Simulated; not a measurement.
# The self-interstitial O_i (8-fold void) in Al2O3 (R-3c) at charge −2

Aim: the structure, spin and electronic states of O_i (8-fold void) in Al2O3 (R-3c) with charge −2. The model is a cell of 80 host atoms with 1 O put in.

Main program and level: unnamed code; plane-wave PAW DFT, PBEsol; relaxation and single points of a defect supercell at fixed charge in a uniform background.

### Step 1. Starting point

The cell holds 81 atoms: 32 Al and 49 O. Its edges and angles: a = 10.280 Å, b = 10.280 Å, c = 10.280 Å, α = 55.3°, β = 55.3°, γ = 55.3°. It derives from Al2O3 (space group R-3c). Nearest the centre at fractional (0.495, 0.496, 0.009): O81 at 0.00 Å, Al63 at 1.93 Å, Al12 at 1.93 Å, O47 at 1.93 Å, O10 at 1.93 Å, O59 at 1.98 Å, O28 at 1.99 Å, O75 at 2.04 Å. The cell carries charge −2.

The host's dielectric constants go in as inputs: (3.30, 3.30, 3.26) for the electrons alone, (9.72, 9.72, 11.81) with the ions, from a response run on this crystal (DFPT, PBEsol) at that run's own cell.

The cell's shortest repeat is 9.5 Å.

### Step 2. Geometry, PBEsol

Each atom starts 0.05 Å or so off its site in a random direction. Forces are taken at one point at (¼, ¼, ¼). The cell holds 2 electrons more than the neutral one, with a uniform background that keeps it neutral on the whole.

qm2.relax/input.yaml

```yaml
crystal:
  lattice:
    - [4.77386743, 2.75619364, 8.67653806]
    - [-4.77386743, 2.75619364, 8.67653806]
    - [0.0, -5.51238729, 8.67653806]
  atoms:
    - { symbol: Al, position: [0.32396044, 0.32396044, 0.32396044] }
    - { symbol: Al, position: [0.42603956, 0.42603956, 0.42603956] }
    - { symbol: Al, position: [0.07396044, 0.07396044, 0.07396044] }
    - { symbol: Al, position: [0.17603956, 0.17603956, 0.17603956] }
    - { symbol: O, position: [0.22207012, 0.02792988, 0.375] }
    - { symbol: O, position: [0.47207012, 0.125, 0.27792988] }
    - { symbol: O, position: [0.02792988, 0.375, 0.22207012] }
    - { symbol: O, position: [0.375, 0.22207012, 0.02792988] }
    - { symbol: O, position: [0.125, 0.27792988, 0.47207012] }
    - { symbol: O, position: [0.27792988, 0.47207012, 0.125] }
    - { symbol: Al, position: [0.32396044, 0.32396044, 0.82396044] }
    - { symbol: Al, position: [0.42603956, 0.42603956, 0.92603956] }
    - { symbol: Al, position: [0.07396044, 0.07396044, 0.57396044] }
    - { symbol: Al, position: [0.17603956, 0.17603956, 0.67603956] }
    - { symbol: O, position: [0.22207012, 0.02792988, 0.875] }
    - { symbol: O, position: [0.47207012, 0.125, 0.77792988] }
    - { symbol: O, position: [0.02792988, 0.375, 0.72207012] }
    - { symbol: O, position: [0.375, 0.22207012, 0.52792988] }
    - { symbol: O, position: [0.125, 0.27792988, 0.97207012] }
    - { symbol: O, position: [0.27792988, 0.47207012, 0.625] }
    - { symbol: Al, position: [0.32396044, 0.82396044, 0.32396044] }
    - { symbol: Al, position: [0.42603956, 0.92603956, 0.42603956] }
    - { symbol: Al, position: [0.07396044, 0.57396044, 0.07396044] }
    - { symbol: Al, position: [0.17603956, 0.67603956, 0.17603956] }
    - { symbol: O, position: [0.22207012, 0.52792988, 0.375] }
    - { symbol: O, position: [0.47207012, 0.625, 0.27792988] }
    - { symbol: O, position: [0.02792988, 0.875, 0.22207012] }
    - { symbol: O, position: [0.375, 0.72207012, 0.02792988] }
    - { symbol: O, position: [0.125, 0.77792988, 0.47207012] }
    - { symbol: O, position: [0.27792988, 0.97207012, 0.125] }
    - { symbol: Al, position: [0.32396044, 0.82396044, 0.82396044] }
    - { symbol: Al, position: [0.42603956, 0.92603956, 0.92603956] }
    - { symbol: Al, position: [0.07396044, 0.57396044, 0.57396044] }
    - { symbol: Al, position: [0.17603956, 0.67603956, 0.67603956] }
    - { symbol: O, position: [0.22207012, 0.52792988, 0.875] }
    - { symbol: O, position: [0.47207012, 0.625, 0.77792988] }
    - { symbol: O, position: [0.02792988, 0.875, 0.72207012] }
    - { symbol: O, position: [0.375, 0.72207012, 0.52792988] }
    - { symbol: O, position: [0.125, 0.77792988, 0.97207012] }
    - { symbol: O, position: [0.27792988, 0.97207012, 0.625] }
    - { symbol: Al, position: [0.82396044, 0.32396044, 0.32396044] }
    - { symbol: Al, position: [0.92603956, 0.42603956, 0.42603956] }
    - { symbol: Al, position: [0.57396044, 0.07396044, 0.07396044] }
    - { symbol: Al, position: [0.67603956, 0.17603956, 0.17603956] }
    - { symbol: O, position: [0.72207012, 0.02792988, 0.375] }
    - { symbol: O, position: [0.97207012, 0.125, 0.27792988] }
    - { symbol: O, position: [0.52792988, 0.375, 0.22207012] }
    - { symbol: O, position: [0.875, 0.22207012, 0.02792988] }
    - { symbol: O, position: [0.625, 0.27792988, 0.47207012] }
    - { symbol: O, position: [0.77792988, 0.47207012, 0.125] }
    - { symbol: Al, position: [0.82396044, 0.32396044, 0.82396044] }
    - { symbol: Al, position: [0.92603956, 0.42603956, 0.92603956] }
    - { symbol: Al, position: [0.57396044, 0.07396044, 0.57396044] }
    - { symbol: Al, position: [0.67603956, 0.17603956, 0.67603956] }
    - { symbol: O, position: [0.72207012, 0.02792988, 0.875] }
    - { symbol: O, position: [0.97207012, 0.125, 0.77792988] }
    - { symbol: O, position: [0.52792988, 0.375, 0.72207012] }
    - { symbol: O, position: [0.875, 0.22207012, 0.52792988] }
    - { symbol: O, position: [0.625, 0.27792988, 0.97207012] }
    - { symbol: O, position: [0.77792988, 0.47207012, 0.625] }
    - { symbol: Al, position: [0.82396044, 0.82396044, 0.32396044] }
    - { symbol: Al, position: [0.92603956, 0.92603956, 0.42603956] }
    - { symbol: Al, position: [0.57396044, 0.57396044, 0.07396044] }
    - { symbol: Al, position: [0.67603956, 0.67603956, 0.17603956] }
    - { symbol: O, position: [0.72207012, 0.52792988, 0.375] }
    - { symbol: O, position: [0.97207012, 0.625, 0.27792988] }
    - { symbol: O, position: [0.52792988, 0.875, 0.22207012] }
    - { symbol: O, position: [0.875, 0.72207012, 0.02792988] }
    - { symbol: O, position: [0.625, 0.77792988, 0.47207012] }
    - { symbol: O, position: [0.77792988, 0.97207012, 0.125] }
    - { symbol: Al, position: [0.82396044, 0.82396044, 0.82396044] }
    - { symbol: Al, position: [0.92603956, 0.92603956, 0.92603956] }
    - { symbol: Al, position: [0.57396044, 0.57396044, 0.57396044] }
    - { symbol: Al, position: [0.67603956, 0.67603956, 0.67603956] }
    - { symbol: O, position: [0.72207012, 0.52792988, 0.875] }
    - { symbol: O, position: [0.97207012, 0.625, 0.77792988] }
    - { symbol: O, position: [0.52792988, 0.875, 0.72207012] }
    - { symbol: O, position: [0.875, 0.72207012, 0.52792988] }
    - { symbol: O, position: [0.625, 0.77792988, 0.97207012] }
    - { symbol: O, position: [0.77792988, 0.97207012, 0.625] }
    - { symbol: O, position: [0.494839, 0.495925, 0.009237] }
  host:
    repeats: [2, 2, 2]
    atoms:
      - { symbol: Al, position: [0.64792089, 0.64792089, 0.64792089] }
      - { symbol: Al, position: [0.85207911, 0.85207911, 0.85207911] }
      # ... 8 more atoms of the perfect host
total_charge: -2
basis:
  ecutwfc: 420
  xc_grid: 2
hamiltonian:
  xc: pbesol
kpoints:
  mp_grid: { grid: [1, 1, 1], shift: [0.25, 0.25, 0.25] }
scf:
  occupations: { method: fixed }
  max_iter: 80
output:
  forces: true
  charged_corrections:
    epsilon: [3.3, 3.3, 3.26]
    static_epsilon: [9.72, 9.72, 11.81]
    defect_position: [0.494839, 0.495925, 0.009237]
relax:
  f_tol: 0.02
  max_steps: 80
  random_displacement: { amplitude: 0.05, seed: 7954 }
checkpoint:
  write: "../qm2.relax.run"
  compress: false
  write_wavefunctions: true
  write_every: 100000
```

The run is started by

```bash
> dft run input.yaml --threads 8 --pin off --max-ram 22609MiB --backend cpu --events-out ev --progress --plain --runs-dir out
```

Numbers of over 12 decimals in the logs are rounded to 6 here.

The program printed:

```text
[... repeated set-up lines and file paths are left out, and long positions are rounded to six places ...]
Engine: dft, aarch64-unknown-linux-gnu
Pseudopotentials: kind: paw
Pseudopotential: Al, paw, valence charge 3, recommended cutoff 420 eV (normal), Al.paw
Pseudopotential: O, paw, valence charge 6, recommended cutoff 420 eV (normal), O.paw
Functional definition: PBEsol
  exchange = pbesol_x
  correlation = pbesol_c
Crystal: 81 atoms, lattice volume = 684.980 Å³
Basis set: ecut = 420 eV, 13367 PW (Γ), exchange–correlation on 144×144×144 points (8 copies of the dense FFT grid, shifted against one another)
Bands: 277, of which v1, the nominal top of the filled ones, is band 196 counted from 1 (195 counted from 0)
Symmetry: 1 space group operations
k-points: 1
Non-local potential: Al, projectors of the file, l = 0: 2, l = 1: 2, l = 2: 1
Non-local potential: O, projectors of the file, l = 0: 2, l = 1: 2, l = 2: 1
PAW form: soft (Blöchl's): semilocal exchange-correlation on the pseudo side does not see the compensation charge
PAW frozen core: Al, regenerated for the run's functional, and the local potential with it (the file was generated under x = pbe(κ = 0.804, μ = 0.219515), c = pbe(β = 0.066725))
PAW frozen core: O, regenerated for the run's functional, and the local potential with it (the file was generated under x = pbe(κ = 0.804, μ = 0.219515), c = pbe(β = 0.066725))
PAW one-centre angular grid: Al, 110 points (default); XC on 64 Gauss nodes
PAW one-centre angular grid: O, 110 points (default); XC on 64 Gauss nodes
Initial density: superposition of atomic densities (neutral atoms scaled as one to the charged cell's electrons: chi_scale 0, normalization atom), corrected by the library's trained network
Initial wavefunctions: pseudopotential atomic-orbital guess
Functional: x = pbesol(κ = 0.804, μ = 0.123457), c = pbesol(β = 0.046)
SCF iter   1: F=—  HF=-44357.223095 eV  |F-HF|=—  |Δ(HF+E_count)|=         —  Δρ=3.86e-2  dr2=1.32e1  ethr=1.77e-3  ⟨swp⟩=5.0  Hψ=889  notcnv=0  defer=79
preconditioner: auto → Resta (q_TF=auto, 2.486 Å⁻¹)  ε∞=3.7  [insulator: Δε(μ)=2.454 eV  Ē_g=17.250 eV  n_scr=174 (ndim 8)  ℏωp=28.1 eV  f_vac=0.000  ε∞_Penn≈3.7]
SCF iter   2: F=—  HF=-44355.003870 eV  |F-HF|=—  |Δ(HF+E_count)|=    2.22e0  Δρ=4.95e-2  dr2=1.92e1  ethr=1.77e-3  ⟨swp⟩=4.0  Hψ=440  notcnv=0  defer=79
SCF iter   3: F=—  HF=-44354.656722 eV  |F-HF|=—  |Δ(HF+E_count)|=   3.47e-1  Δρ=1.86e-2  dr2=4.69e0  ethr=1.77e-3  ⟨swp⟩=3.0  Hψ=436  notcnv=0  defer=79
SCF iter   4: F=—  HF=-44354.134131 eV  |F-HF|=—  |Δ(HF+E_count)|=   5.23e-1  Δρ=1.39e-2  dr2=2.71e0  ethr=1.20e-3  ⟨swp⟩=2.0  Hψ=288  notcnv=0  defer=78
SCF iter   5: F=—  HF=-44353.759812 eV  |F-HF|=—  |Δ(HF+E_count)|=   3.74e-1  Δρ=3.89e-2  dr2=1.16e1  ethr=6.91e-4  ⟨swp⟩=3.0  Hψ=435  notcnv=0  defer=78  recentre
SCF iter   6: F=—  HF=-44353.763351 eV  |F-HF|=—  |Δ(HF+E_count)|=   3.54e-3  Δρ=3.90e-2  dr2=1.13e1  ethr=6.91e-4  ⟨swp⟩=1.0  Hψ=285  notcnv=0  defer=77
SCF iter   7: F=—  HF=-44353.817662 eV  |F-HF|=—  |Δ(HF+E_count)|=   5.43e-2  Δρ=1.03e-2  dr2=1.52e0  ethr=6.91e-4  ⟨swp⟩=2.0  Hψ=348  notcnv=0  defer=77
SCF iter   8: F=—  HF=-44354.033947 eV  |F-HF|=—  |Δ(HF+E_count)|=   2.16e-1  Δρ=4.17e-2  dr2=1.40e1  ethr=3.89e-4  ⟨swp⟩=2.0  Hψ=289  notcnv=0  defer=77  recentre
SCF iter   9: F=—  HF=-44354.276423 eV  |F-HF|=—  |Δ(HF+E_count)|=   2.42e-1  Δρ=4.15e-2  dr2=1.51e1  ethr=3.89e-4  ⟨swp⟩=2.0  Hψ=202  notcnv=0  defer=77
SCF iter  10: F=—  HF=-44354.980577 eV  |F-HF|=—  |Δ(HF+E_count)|=   7.04e-1  Δρ=4.56e-2  dr2=1.91e1  ethr=3.89e-4  ⟨swp⟩=2.0  Hψ=434  notcnv=0  defer=78
SCF iter  11: F=—  HF=-44353.889933 eV  |F-HF|=—  |Δ(HF+E_count)|=    1.09e0  Δρ=4.11e-2  dr2=1.41e1  ethr=3.89e-4  ⟨swp⟩=3.0  Hψ=351  notcnv=0  defer=78
SCF iter  12: F=—  HF=-44354.067827 eV  |F-HF|=—  |Δ(HF+E_count)|=   1.78e-1  Δρ=4.26e-2  dr2=1.48e1  ethr=3.89e-4  ⟨swp⟩=2.0  Hψ=286  notcnv=0  defer=77
SCF iter  13: F=—  HF=-44353.685236 eV  |F-HF|=—  |Δ(HF+E_count)|=   3.83e-1  Δρ=7.81e-3  dr2=2.88e-1  ethr=3.89e-4  ⟨swp⟩=2.0  Hψ=204  notcnv=0  defer=77
SCF iter  14: F=—  HF=-44353.902840 eV  |F-HF|=—  |Δ(HF+E_count)|=   2.18e-1  Δρ=4.17e-2  dr2=1.39e1  ethr=7.35e-5  ⟨swp⟩=2.0  Hψ=290  notcnv=0  defer=77  recentre
SCF iter  15: F=—  HF=-44353.885331 eV  |F-HF|=—  |Δ(HF+E_count)|=   1.75e-2  Δρ=4.15e-2  dr2=1.38e1  ethr=7.35e-5  ⟨swp⟩=1.0  Hψ=200  notcnv=0  defer=77
SCF iter  16: F=—  HF=-44354.140441 eV  |F-HF|=—  |Δ(HF+E_count)|=   2.55e-1  Δρ=4.32e-2  dr2=1.51e1  ethr=7.35e-5  ⟨swp⟩=3.0  Hψ=350  notcnv=0  defer=77
SCF iter  17: F=—  HF=-44354.888229 eV  |F-HF|=—  |Δ(HF+E_count)|=   7.48e-1  Δρ=4.61e-2  dr2=1.83e1  ethr=7.35e-5  ⟨swp⟩=3.0  Hψ=351  notcnv=0  defer=79
SCF iter  18: F=—  HF=-44355.017436 eV  |F-HF|=—  |Δ(HF+E_count)|=   1.29e-1  Δρ=4.65e-2  dr2=1.90e1  ethr=7.35e-5  ⟨swp⟩=2.0  Hψ=286  notcnv=0  defer=78
SCF iter  19: F=—  HF=-44355.219758 eV  |F-HF|=—  |Δ(HF+E_count)|=   2.02e-1  Δρ=4.69e-2  dr2=2.02e1  ethr=7.35e-5  ⟨swp⟩=2.0  Hψ=349  notcnv=0  defer=78
SCF iter  20: F=—  HF=-44355.556039 eV  |F-HF|=—  |Δ(HF+E_count)|=   3.36e-1  Δρ=4.81e-2  dr2=2.20e1  ethr=7.35e-5  ⟨swp⟩=2.0  Hψ=289  notcnv=0  defer=78
[...]
relax step   1: F+E_penalty+E_count = -44353.65540182 eV  Δ(F+E_penalty+E_count) = +0.000e0 eV  max|allowed force component| = 6.924e0 eV/Å  Δτ_max = 0.0000 Å  (48 SCF iters, dr2 threshold 1.00e-5 eV, accepted)
[...]
relax step   2: F+E_penalty+E_count = -44360.39392662 eV  Δ(F+E_penalty+E_count) = -6.739e0 eV  max|allowed force component| = 4.331e0 eV/Å  Δτ_max = 0.1995 Å  (6 SCF iters, dr2 threshold 1.00e-4 eV, accepted)
relax step   3: F+E_penalty+E_count = -44362.92403895 eV  Δ(F+E_penalty+E_count) = -2.530e0 eV  max|allowed force component| = 2.070e0 eV/Å  Δτ_max = 0.2000 Å  (6 SCF iters, dr2 threshold 1.00e-4 eV, accepted)
relax step   4: F+E_penalty+E_count = -44363.58371963 eV  Δ(F+E_penalty+E_count) = -6.597e-1 eV  max|allowed force component| = 1.029e0 eV/Å  Δτ_max = 0.2000 Å  (6 SCF iters, dr2 threshold 1.00e-4 eV, accepted)
relax step   5: F+E_penalty+E_count = -44363.90601610 eV  Δ(F+E_penalty+E_count) = -3.223e-1 eV  max|allowed force component| = 4.546e-1 eV/Å  Δτ_max = 0.2000 Å  (6 SCF iters, dr2 threshold 1.00e-4 eV, accepted)
relax step   6: F+E_penalty+E_count = -44364.08498653 eV  Δ(F+E_penalty+E_count) = -1.790e-1 eV  max|allowed force component| = 3.117e-1 eV/Å  Δτ_max = 0.2000 Å  (6 SCF iters, dr2 threshold 4.04e-5 eV, accepted)
relax step   7: F+E_penalty+E_count = -44364.21182129 eV  Δ(F+E_penalty+E_count) = -1.268e-1 eV  max|allowed force component| = 3.809e-1 eV/Å  Δτ_max = 0.2000 Å  (6 SCF iters, dr2 threshold 1.90e-5 eV, accepted)
relax step   8: F+E_penalty+E_count = -44364.32665552 eV  Δ(F+E_penalty+E_count) = -1.148e-1 eV  max|allowed force component| = 2.150e-1 eV/Å  Δτ_max = 0.2000 Å  (5 SCF iters, dr2 threshold 6.82e-5 eV, accepted)
relax step   9: F+E_penalty+E_count = -44364.36624115 eV  Δ(F+E_penalty+E_count) = -3.959e-2 eV  max|allowed force component| = 1.899e-2 eV/Å  Δτ_max = 0.1156 Å  (5 SCF iters, dr2 threshold 1.47e-5 eV, accepted)
[...]
relax step  10: F+E_penalty+E_count = -44364.36624643 eV  Δ(F+E_penalty+E_count) = -5.278e-6 eV  max|allowed force component| = 1.910e-2 eV/Å  Δτ_max = 0.0000 Å  (4 SCF iters, accepted)
NSCF: frozen V_eff on 1 k-points
the band table was solved once a step of the walk had ended and its energy, with any forces and stress, was formed, with the checks that follow a solve (1412 applications of the Hamiltonian). They found nothing against the state; [...]
SCF converged after 4 iterations
Free energy (F): -44364.366246 eV
Harris-Foulkes:  -44364.366246 eV  (|F-HF|=1.54e-8)
Internal energy: -44364.366246 eV  (E = F + TS)
E sigma→0 (E₀):  -44364.366246 eV
Fermi energy:    9.017179 eV
--- Per-component energies (eV) ---
  E_band       = 558.010955
  E_kinetic    = 9653.738610
  E_local      = -16043.250365  (includes V_loc(G=0)·N_el)
  E_nonlocal   = 2669.477979
  E_hartree    = 5925.706847
  E_xc         = -4944.072882
  E_vxc        = -5666.347280  (∫ρ·V_xc dr)
  E_paw        = -22052.959272  (= ΣΔE_a)
  E_vpaw       = -1907.143063  (= ΣTr[D̂ρ^β])
  E_aug_tail   = 0.123822  (compensation charges beyond the density's cutoff)
  E_ewald      = -19575.472542
  E_core_change = 2.341556  (= ΣΔE_core)
  E_smearing   = -0.000000  (= −TS)
  E_closure    = -0.000000  (closes the sum)
  E_deformation_potential = -37.450797  (in the stress; not in F)
  Σ components = -44364.366246   (vs F -44364.366246, Δ=0.00e0)
--- Forces (eV/Å), atoms counted from 1 ---
  atom   1  Al    -0.00401746    -0.01019942     0.00555278
  atom   2  Al    -0.00371127    -0.00367336    -0.01371543
  [... 7 atoms left out ...]
  atom  10  O      0.00505713     0.00387186     0.00058413
  [... 1 atom left out ...]
  atom  12  Al    -0.00671731     0.00718475    -0.00576769
  [... 15 atoms left out ...]
  atom  28  O      0.00177072     0.00020098     0.00025070
  [... 7 atoms left out ...]
  atom  36  O      0.00019838    -0.00008627    -0.00154813
  [... 10 atoms left out ...]
  atom  47  O     -0.00355693    -0.00081978    -0.01372771
  [... 11 atoms left out ...]
  atom  59  O      0.00486708    -0.00790942     0.00869022
  [... 3 atoms left out ...]
  atom  63  Al    -0.00040074     0.00490479     0.00713293
  [... 11 atoms left out ...]
  atom  75  O      0.00270844     0.00177072     0.00414923
  [... 5 atoms left out ...]
  atom  81  O     -0.00063155    -0.00812007     0.01909520
  max |Σ_I F_I| component: 6.46e-6 eV/Å
--- Charged-cell corrections in eV (Makov–Payne, q = -2.000 e, ε = [9.720, 9.720, 11.810]) ---
  F (periodic)     = -44364.366246  (uncorrected; the corrections below are reported, never added to it)
  E_corr1          = +0.909765  (monopole, q²α_M/2ε̄L, of the cell on which ε is isotropic)
  F Makov-Payne    = -44363.456482  (F + E_corr1; no measured alignment; for a localised charge, not one spread in a band: unchecked)
  no potential alignment in this run, which stands beside a crystal: run the host's input off dft write-host-input, and read the two finished runs by dft place-levels (neither reads a slab, a wire or a sheet, whose cell leaves a vacuum)
--- Band table (eV) ---
  k-point 0: bands = ["-11.4541", "-10.9335", "-10.5109", "-10.4979", [... 269 left out ...] "20.7646", "20.7840", "20.8363", "20.8807"]
--- Relaxed structure (10 steps of the walk, 10 accepted, 0 SCFs on fresh bases) ---
  F+E_penalty+E_count = -44364.36624643 eV   max|allowed force component| = 1.910e-2 eV/Å
  atoms:
    - { symbol: Al, position: [0.317377, 0.331583, 0.310749] }
    - { symbol: Al, position: [0.437169, 0.420082, 0.430765] }
    [... 7 atoms left out ...]
    - { symbol: O, position: [0.239709, 0.482107, 0.129297] }
    [... 1 atom left out ...]
    - { symbol: Al, position: [0.436557, 0.423093, 0.949603] }
    [... 15 atoms left out ...]
    - { symbol: O, position: [0.368374, 0.728079, 0.027472] }
    [... 7 atoms left out ...]
    - { symbol: O, position: [0.470871, 0.625249, 0.781718] }
    [... 10 atoms left out ...]
    - { symbol: O, position: [0.628812, 0.347270, 0.256105] }
    [... 11 atoms left out ...]
    - { symbol: O, position: [0.649576, 0.258507, 0.941946] }
    [... 3 atoms left out ...]
    - { symbol: Al, position: [0.568222, 0.555755, 0.078363] }
    [... 11 atoms left out ...]
    - { symbol: O, position: [0.728160, 0.527558, 0.868690] }
    [... 5 atoms left out ...]
    - { symbol: O, position: [0.492130, 0.404213, 0.118536] }
```

The job ended after 58 s (8 threads of Arm Neoverse V2, shared host; peak memory 1.4 GiB; 6.9 min of CPU time).

Step by step:

```
step  energy less that of the first step (eV)  largest force component (eV/Å)
   1                                   0.0000                          6.9245
   2                                  -6.7385                          4.3314
   3                                  -9.2686                          2.0695
   4                                  -9.9283                          1.0288
   5                                 -10.2506                          0.4546
   6                                 -10.4296                          0.3117
   7                                 -10.5564                          0.3809
   8                                 -10.6713                          0.2150
   9                                 -10.7108                          0.0190
  10                                 -10.7108                          0.0191
```

The atoms that moved most (Å, from the sites as typed, ahead of the random displacement, the mean shift of all atoms taken out):

```
atom      dx      dy      dz  length
 O47   0.608   0.017   0.927   1.109
 O81   0.419  -0.859   0.126   0.965
 O59   0.205   0.184  -0.220   0.352
 O50   0.026   0.281   0.189   0.340
 O10  -0.236  -0.098  -0.210   0.331
Al41  -0.149   0.013  -0.290   0.326
 O49   0.004  -0.236   0.184   0.299
Al12   0.059  -0.106   0.267   0.293
```

The largest force component ends at 0.0191 eV/Å, within the tolerance of 0.02 eV/Å. The energy fell by 10.71 eV, counted from the randomly displaced start.

Neighbours of O81 at the end:

```
atom  distance (Å)
Al63         1.870
 Al1         1.871
Al44         1.910
Al12         2.000
 O47         2.168
 O10         2.190
 O59         2.270
  O6         2.441
```

(Part 1 of 2 ends here.)

[Logs are printed without paths, hosts, clocks, repeated set-up lines and the standing remarks that a program may print on its own settings, such as how far it seeks lower states.]

[Hosts, paths, dates, database ids (printed as entryN), source tags and the programs' standing remarks are cut or masked in the printed files.]

[A defect's name tells the site on which it was built; relaxed atoms can leave that site.]

[For some hosts the program warned that the k-mesh of the response run may be too coarse for force constants and the static dielectric constant; such warnings are not shown here.]
